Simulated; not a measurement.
The system is YMnSi, space group P4/nmm.

The structure is tetragonal, space group P4/nmm (No. 129). The conventional cell has a = 3.900 Å, b = 3.900 Å, c = 7.299 Å, α = 90.00°, β = 90.00°, γ = 90.00°. Nearest to Y lie 5 Si at 2.92 to 3.37 Å and 4 Mn at 3.13 Å. Nearest to Mn lie 4 Si at 2.45 Å and 4 Mn at 2.76 Å and 4 Y at 3.13 Å. Nearest to Si lie 4 Mn at 2.45 Å and 5 Y at 2.92 to 3.37 Å. Farther neighbours are not listed.

```xyz
6
Lattice="3.8998 0.0000 0.0000 0.0000 3.8998 0.0000 0.0000 0.0000 7.2986" Properties=species:S:1:pos:R:3 pbc="T T T"
Y     1.9499    0.0000    4.8530
Y     0.0000    1.9499    2.4456
Mn    0.0000    0.0000    0.0000
Mn    1.9499    1.9499    0.0000
Si    0.0000    1.9499    5.8163
Si    1.9499    0.0000    1.4823
```

Computed with an electronic-structure code: LDA; plane-wave spin-polarised DFT, collinear, default PAW files, self-consistent single point. Run with cutoff 420 eV, 12×12×6 k-mesh, Fermi-Dirac occupations, smearing width 0.05 eV, search for lower states off, initial order ferro ++, supercell matrix ([1, 0, 0], [0, 1, 0], [0, 0, 1]), start orbitals atoms, PAW set soft 2, starting moments 0 0 3.5 3.5 0 0 μB. The run is spin-polarised. Functional: LDA. The cell is a computed entry of a database, at its computed volume; whether it is the phase that this substance takes at low temperature was not checked, so the results belong to this structure alone. The program's own search for lower states was off in the run that this rests on.

**Question.** Predict the site moment.

The site moments add up to 3.66 μB, near the cell's 3.71 μB; the rest lies between the atoms. Symmetry leaves 3 kinds of site among the 6 atoms, and equivalent atoms carry values of equal size. Of the site moment by atom, the largest in size is 1.93 μB, on Mn3.

Site moment by atom:

```tsv
atom	site moment (μB)
Y1	-0.05
Y2	-0.05
Mn3	1.93
Mn4	1.93
Si5	-0.05
Si6	-0.05
```

Run time: 23 s on 4 threads of Arm Neoverse V1, shared host (SCF, LDA, spin-polarised, YMnSi, 6 atoms, k-mesh 12×12×6, cutoff 420 eV).

[Logs and program files are shortened in this print: banners, set-up blocks, solver, clock and traceback lines can be left out without a mark of their own.]

[Logs are printed without paths, hosts, clocks, repeated set-up lines and the standing remarks that a program may print on its own settings, such as how far it seeks lower states.]

[Hosts, paths, dates, database ids (printed as entryN), source tags and the programs' standing remarks are cut or masked in the printed files.]

[Where a cell is said to come from a database of computed structures, the database is the Materials Project.]
